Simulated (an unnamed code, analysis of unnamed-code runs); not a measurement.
# The vacancy V_O (site 2) in Li3VO4 (Pmn2_1) at charge +1, part 2 of 2

How does the lattice of Li3VO4 (Pmn2_1) respond to V_O (site 2) at charge +1, and which states lie at the filling edge? The model is a cell of 64 host atoms with 1 O taken out.

unnamed code; plane-wave PAW DFT, LDA; relaxation and single points of a defect supercell at fixed charge in a uniform background.

So far: The starting structure; Relaxation, LDA.

## (3) Single point on the relaxed structure

Level of this step: plane-wave PAW DFT, LDA; single point of a charged defect supercell on the structure relaxed with LDA (unnamed code).

This run also reports how far each state near the gap is spread, and the spin density at the nuclei.

The input, qp1_M1.point/input.yaml:

```yaml
crystal:
  checkpoint: "../qp1_M1.relax_smeared.run"
  host: checkpoint
total_charge: 1
basis:
  ecutwfc: 420
  xc_grid: 2
hamiltonian:
  xc: lda
kpoints:
  mp_grid: { grid: [1, 1, 1] }
magnetization:
  spin_polarized: true
  initial_magnetization: 1
  spin_locking: { lock_magnetization: hard }
scf:
  occupations: { method: fermi_dirac, width: 0.01 }
  max_iter: 100
output:
  forces: true
  eigenvalues: true
  charged_corrections:
    epsilon: [3.25, 3.13, 3.33]
    static_epsilon: [6.65, 6.29, 7.7]
    defect_position: [0.372657, 0.555013, 0.317644]
  eigenstates: { localisation: true }
  populations: true
  efg: {}
  band_densities: [{ bands: [v1, v1] }, { bands: [c1, c1] }]
  write_density: true
  write_potential: true
  volumetric_format: npy
  elf: true
checkpoint:
  write: "../qp1_M1.point.run"
  compress: false
  write_wavefunctions: false
  write_every: 100000
```

Launch:

```bash
$ dft run input.yaml --threads 4 --pin off --max-ram 7536MiB --backend cpu --events-out ev --progress --plain --runs-dir out
```

Numbers of over 12 decimals in the logs are rounded to 6 here.

Log:

```text
[...]
crystal.checkpoint: the structure is that of <dir>, a `relax` run, at its step 7: its result, under lda at a charge of 1 e; 63 atoms read, 1 with a starting moment; this run starts in the magnetic order that was found there; [...]
[...]
Crystal: 63 atoms, lattice volume = 635.003 Å³
Basis set: ecut = 420 eV, 12421 PW (Γ), exchange–correlation on 128×128×128 points (8 copies of the dense FFT grid, shifted against one another)
Bands: 244, of which v1, the nominal top of the filled ones, is band 181 counted from 1 (180 counted from 0)
Symmetry: 1 space group operations
[...]
k-points: 1
[...]
Starting moments: Σ|m| = 1 μB on 1 of 63 sites
[...]
SCF iter   1: F=—  HF=-45025.701277 eV  |F-HF|=—  |Δ(HF+E_count)|=         —  Δρ=4.82e-2 (↑4.82e-2 ↓4.73e-2)  dr2=7.54e1  dr2_m=1.69e-1  M=1.000 μB ∫|m|=1.095 μB  β_m=0.30  ethr=3.10e-3  ⟨swp⟩=5.0  Hψ=1588  notcnv=0  defer=34
[...]
SCF iter  17: F=-45013.662645 eV  HF=-45013.662645 eV  |F-HF|=2.62e-8  |Δ(HF+E_count)|=   1.53e-8  Δρ=1.41e-6 (↑1.33e-6 ↓1.41e-6)  dr2=5.89e-8  dr2_m=1.79e-10  M=1.000 μB ∫|m|=1.177 μB  ethr=2.77e-11  ⟨swp⟩=11.5  Hψ=3405  notcnv=0
SCF 1 converged in 17 iterations: F = -45013.662645 eV  dr2 = 5.89e-8
[...]
SCF converged after 17 iterations
[...]
Magnetization: 1.0000 μB (181.0000 up, 180.0000 down)
Absolute magnetization: 1.1777 μB (∫|ρ↑−ρ↓|, with the PAW one-centre terms)
[...]
Per-site moments (μB) at R_I (Å): [(5.030661201005866e-5, 0.785067), (-7.937231933291012e-5, 0.784274), (-9.405442591359936e-5, 0.784700), [... 60 left out ...]
Free energy (F): -45013.662645 eV
[...]
Internal energy: -45013.662645 eV  (E = F + TS)
E sigma→0 (E₀):  -45013.662645 eV
Fermi energy:    5.635302 (↑ 5.881062, ↓ 4.650376) eV
[...]
--- Forces (eV/Å), atoms counted from 1 ---
  atom   1  Li     0.00039306    -0.00038157     0.00043754
  atom   2  Li    -0.00001400     0.00100668     0.00076400
  [... 2 atoms left out ...]
  atom   5  Li     0.00042605    -0.00086172    -0.00020745
  [... 4 atoms left out ...]
  atom  10  Li    -0.00016460    -0.00054100    -0.00063878
  [... 6 atoms left out ...]
  atom  17  Li    -0.00007337    -0.00016928     0.00522630
  [... 2 atoms left out ...]
  atom  20  Li     0.00003638     0.00293067     0.00139602
  [... 9 atoms left out ...]
  atom  30  V     -0.00060076     0.00182043    -0.00363922
  [... 6 atoms left out ...]
  atom  37  O     -0.00097544    -0.00019956     0.00023899
  [... 7 atoms left out ...]
  atom  45  O     -0.00030474    -0.00179790     0.00135868
  [... 4 atoms left out ...]
  atom  50  O      0.00056750    -0.00197630     0.00153380
  [... 10 atoms left out ...]
  atom  61  O      0.00006783    -0.00115169    -0.00273993
  atom  62  O      0.00001158     0.00174179     0.00496002
  [... 1 atom left out ...]
  max |Σ_I F_I| component: 5.53e-5 eV/Å
--- PAW observables at the nuclei: V_zz in 10²¹ V/m², potentials from the cell's mean, atoms counted from 1 ---
  [... 8 lines on atoms farther from the defect left out ...]
  atom   5  Li V_zz =    +0.365016   η = 0.1661   by run symmetry: allowed
            electrostatic potential = -167.150674 V   contact ρ = 91.517231 e/Å³   contact ρ_s (e/Å³): all electrons +0.008137, valence +0.007885
  [... 8 lines on atoms farther from the defect left out ...]
  atom  10  Li V_zz =    +0.364897   η = 0.1665   by run symmetry: allowed
[...]
atom  17  Li V_zz =    -0.101517   η = 0.7749   by run symmetry: allowed
[...]
atom  20  Li V_zz =    +0.271292   η = 0.6044   by run symmetry: allowed
[...]
atom  30  V  V_zz =   +12.453070   η = 0.1937   by run symmetry: allowed
[...]
atom  37  O  V_zz =    +1.445284   η = 0.4245   by run symmetry: allowed
[...]
atom  45  O  V_zz =    +3.768981   η = 0.3398   by run symmetry: allowed
[...]
atom  50  O  V_zz =    +3.769178   η = 0.3396   by run symmetry: allowed
[...]
atom  61  O  V_zz =    +1.888800   η = 0.5588   by run symmetry: allowed
[...]
atom  62  O  V_zz =    +3.954547   η = 0.4795   by run symmetry: allowed
[...]
F Makov-Payne    = n/a  (the rows are of the electrons' constant alone; dft place-levels tells what screens the charge)
[...]
--- Band table (eV) ---
[...]
--- Löwdin populations: 63 sites ---
  site symbol       q [e]    m [muB]
     0     Li      2.2649     0.0002
     1     Li      2.2664     0.0015
  [... 2 atoms left out ...]
     4     Li      2.2555     0.0216
  [... 4 atoms left out ...]
     9     Li      2.2555     0.0216
  [... 6 atoms left out ...]
    16     Li      2.2699     0.0053
  [... 2 atoms left out ...]
    19     Li      2.2537     0.0120
  [... 9 atoms left out ...]
    29      V     11.8598     0.9026
  [... 6 atoms left out ...]
    36      O      6.8148     0.0049
  [... 7 atoms left out ...]
    44      O      6.7524    -0.0159
  [... 4 atoms left out ...]
    49      O      6.7524    -0.0160
  [... 10 atoms left out ...]
    60      O      6.7924     0.0056
    61      O      6.7453    -0.0238
  [... 1 atom left out ...]
  spilling = 0.006344 (of n_electrons = 361.000000)
--- Band densities, each state counted as filled ---
  window                                       electrons  max residual (eV)  cut levels
  bands: [v1, v1]                    1.000000 + 1.000000             1.2e-5           0
  bands: [c1, c1]                    1.000000 + 1.000000             1.0e-5           0
```

Elapsed: 28 s, on 4 threads of Arm Neoverse V1, shared host; peak memory 1.2 GiB.

From eigenstates.tsv, first k-point; energies on the run's zero. The participation number counts the atoms that a state is spread over, of 63; bands count from 0.

```csv
spin,band,energy (eV),occupation,participation,largest share on,share
down,174,2.999,1.00,20.3,O42,0.09
down,175,3.031,1.00,23.6,O53,0.10
down,176,3.034,1.00,26.9,O42,0.06
down,177,3.104,1.00,18.9,O49,0.11
down,178,3.134,1.00,18.6,O53,0.13
down,179,3.142,1.00,24.1,O46,0.09
down,180,6.155,0.00,2.3,V30,0.65
down,181,7.032,0.00,1.9,V30,0.71
down,182,7.080,0.00,2.1,V30,0.68
down,183,7.309,0.00,4.6,V31,0.43
down,184,7.312,0.00,4.6,V31,0.44
up,175,3.031,1.00,23.8,O53,0.10
up,176,3.031,1.00,26.6,O42,0.07
up,177,3.103,1.00,18.8,O49,0.11
up,178,3.132,1.00,18.5,O53,0.13
up,179,3.141,1.00,24.1,O46,0.09
up,180,5.116,1.00,2.1,V30,0.68
up,181,6.647,0.00,2.0,V30,0.69
up,182,6.700,0.00,2.0,V30,0.68
up,183,7.303,0.00,5.7,V31,0.36
up,184,7.308,0.00,4.6,V31,0.44
up,185,7.350,0.00,11.3,V31,0.22
```

Under LDA at the zone centre alone, the highest filled state is spin up, spread over 2 of 63 atoms, and the lowest empty one, 1.04 eV above it, is spin down, spread over 2 of 63 atoms.

Valence electrons by atom (Löwdin), nearest atoms first, with the excess over far atoms of the same element, which can also hold differences between inequivalent host sites (the log counts sites from 0):

```csv
atom,distance from the centre (Å),electrons,excess
V30,1.89,11.860,0.162
Li5,2.22,2.255,-0.009
Li10,2.23,2.255,-0.009
Li20,2.49,2.254,-0.010
O62,2.75,6.745,-0.049
O45,2.84,6.752,-0.042
O50,2.85,6.752,-0.042
Li17,2.99,2.270,0.006
```

The largest moments in the atoms' spheres: V30 0.43, O62 -0.03, O50 -0.02, O45 -0.02, O61 0.01, O37 0.00 μB.

Contact couplings A = (2/3) μ0 ge μB gN μN ρs / (2S h), for each element's most abundant magnetic isotope:

```csv
atom,isotope,distance from the centre (Å),contact spin density (e/Å³),A (MHz)
V30,51V,1.89,6.30,1099.6
O61,17O,3.06,0.0907,-8.1
V31,51V,4.58,0.0436,7.6
O41,17O,3.09,0.0395,-3.6
O33,17O,3.08,0.0395,-3.5
O37,17O,3.08,0.0361,-3.2
O38,17O,3.10,0.0361,-3.2
O55,17O,5.33,0.0245,-2.2
Li10,7Li,2.23,0.00816,2.1
Li5,7Li,2.22,0.00814,2.1
```

Spin density in the bc plane at fractional x = 0.373, through the centre, with atoms of Li and O within 0.45 Å of it.

Ten even steps from '_' (-0.01 × 1e-2 e/Å³) to '@' (4.48 × 1e-2 e/Å³), each cell a mean:
```
______________________________________________________
______________________________________________________
______________________________________________________
______________________________________________________
______________________________________________________
______________________________________________________
______________________________________________________
______________________________________________________
______________________________________________________
______________________________________________________
__________________________________________::..________
__________________________________________..__________
______________________________......__________________
__________________________....::::::..________________
________________________....----==--::..______________
______________________....--==**##**==::..____________
______________________..::==**@@@@%%++::..____________
______________________..::==##@@@@##==::______________
______________________..::--++****==::..______________
________________________..::------::__________________
__________________________........____________________
________________..::__________________________________
__________________..__________________________________
______________________________________________________
```
Columns run along b (9.5 Å), rows up along c (9.5 Å). Atoms in or near the plane, at fractional coordinates: Li at (0.13, 0.46), Li at (0.63, 0.95), Li at (0.35, 0.29), Li at (0.88, 0.79), Li at (0.13, 0.04), Li at (0.64, 0.57), Li at (0.38, 0.71), Li at (0.89, 0.21), O at (0.33, 0.09), O at (0.82, 0.58), O at (0.06, 0.82).

ELF of down spins in the bc plane at fractional x = 0.373, through the centre, with atoms of Li and O within 0.45 Å of it. It is the smooth field of the valence electrons, not physical close to the nuclei.

Ten even steps from '_' (0.00) to '@' (0.98), each cell a mean:
```
____....__..==****==::..::----..--@@%%..______________
--==----..____....__..::++****::..++--______________..
##%%%%##++..________..==######==______..::::..____..++
%%****%%**::________..==**####==..__..--==::______::##
##==**%%**::____________::==--..____..----....++::..##
%%%%%%##==__________==++..____________....__==%%--..**
******--..____..__..%%@@--____________________..____--
..::..____..==++--__::::__..::::..______::----::..____
________..==**####--______--==::______--##%%%%##++..__
________..++######==..__..--::__....__++%%####%%**--__
__________..==**++::____....__..**==__**%%####%%**::__
______--++..__....____________..==....**%%%%%%##==..__
--::..**@@==________________________..==******--....--
##++..::--____..______________________..::::..__..==**
##**::____..::--::..____________________________--**##
##**::____::==--..______________________________::++##
==::______::::....--..____________________________..::
__________..____++##::________________________..++==__
________________....__________________......__==@@%%..
..::::..____..::--====--..__________..==++++::..--::__
--==--..__..++##%%%%##++..__________--**####**..____..
--::..____--##%%####%%++..__________--##%%##**::____::
..__::==..--%%%%**####==..__________..==****==..____..
__..##%%..::##%%%%%%++::__________==--__..::..________
```
Columns run along b (9.5 Å), rows up along c (9.5 Å). Atoms in or near the plane, at fractional coordinates: Li at (0.13, 0.46), Li at (0.63, 0.95), Li at (0.35, 0.29), Li at (0.88, 0.79), Li at (0.13, 0.04), Li at (0.64, 0.57), Li at (0.38, 0.71), Li at (0.89, 0.21), O at (0.33, 0.09), O at (0.82, 0.58), O at (0.06, 0.82).

ELF in the bc plane at fractional x = 0.373, through the centre, with atoms of Li and O within 0.45 Å of it. It is the smooth field of the valence electrons, not physical close to the nuclei.

Ten even steps from '0' (0.01) to '9' (0.98), each cell a mean:
```
001100466421233039810000000
343210011002566215300000001
788751000014777400012210015
866862000014676410134200027
746862000000143100133115217
888740000045100000011048316
666310010189300000000001003
121001453022012210002332100
000004676300034200037887510
000014777400132011058778630
000001465200010164068778620
000351011000000141168887410
321694000000000000146653113
751230000000000000011210146
762000232000002442000000367
752002331000036875100000257
420002201300048885200000012
000001005610036763000001540
000000001100013320001104980
122100123442001100135521310
342101578874100000367761001
320003787785100000378762001
102403886774100000146641001
017812788852000004201210000
```
Columns run along b (9.5 Å), rows up along c (9.5 Å). Atoms in or near the plane, at fractional coordinates: Li at (0.13, 0.46), Li at (0.63, 0.95), Li at (0.35, 0.29), Li at (0.88, 0.79), Li at (0.13, 0.04), Li at (0.64, 0.57), Li at (0.38, 0.71), Li at (0.89, 0.21), O at (0.33, 0.09), O at (0.82, 0.58), O at (0.06, 0.82).

From the caveats of place-levels on the LDA run of this state at the zone centre alone, each cut to its opening words:

- charge +1 (1 μB): its only k-point is the zone centre, where a defect's energies can be off by tenths of an eV or more
- charge +1 (1 μB): the far atoms show a dipole or second moment of the defect's charge, for which the correction takes or leaves out 0.065 eV: further moments aren't read, and [...]
- charge +1 (1 μB): it set out from the moments of a save, which an earlier run chose
- charge +1 (1 μB): flagged: stability check not made

## (4) What came out

```
charge                                                                 : +1
total moment                                                           : 1.00 μB, locked in the input
energy gained in the first finished relaxation of this state as set up : 3.98 eV, from the randomly displaced start
largest displacement from the ideal sites                              : 0.55 Å
atoms nearest to the centre                                            : V 1.89, Li 2.22, Li 2.23, Li 2.49, O 2.75, O 2.84, O 2.85 Å
correction by place-levels, image charge and alignment (LDA)           : 0.19 eV
highest filled state at the first k-point                              : spin up, spread over 2 of 63 atoms
lowest empty state at the first k-point                                : 1.04 eV above it, spin down, spread over 2 of 63 atoms
largest contact hyperfine coupling                                     : 1100 MHz (51V, V30)
```

At charge +1 the cell relaxes by 3.98 eV from its start (a figure that depends in part on that start) in its first finished relaxation; after the last one (LDA) atoms stand up to 0.55 Å from the ideal sites; at the first k-point the highest filled state is spread over 2 of 63 atoms and the lowest empty one lies 1.04 eV above it. place-levels (LDA) holds charge +1 at 1 μB, and puts (+1/0) at 2.65 eV above the valence top, with a gap of 4.10 eV. The energy fell by 3.976 eV from the randomly displaced start; against the sites as typed, Li20 ends farthest off, by 0.55 Å, once the mean shift is taken out. Against a neutral run at the same places, place-levels reads the difference in charge as narrow (0.94 Å where it is widest against the cell, wide from 1.24 Å); the carrier so read can be that of either run. Keep in mind: sampling at the zone centre alone can move energies of charged and open-shell states by tenths of an eV or more in cells of this size; LDA makes the gap too small and tends to spread out bound carriers.

[Logs are printed without paths, hosts, clocks, repeated set-up lines and the standing remarks that a program may print on its own settings, such as how far it seeks lower states.]

[Hosts, paths, dates, database ids (printed as entryN), source tags and the programs' standing remarks are cut or masked in the printed files.]

[A defect's name tells the site on which it was built; relaxed atoms can leave that site.]

[For some hosts the program warned that the k-mesh of the response run may be too coarse for force constants and the static dielectric constant; such warnings are not shown here.]
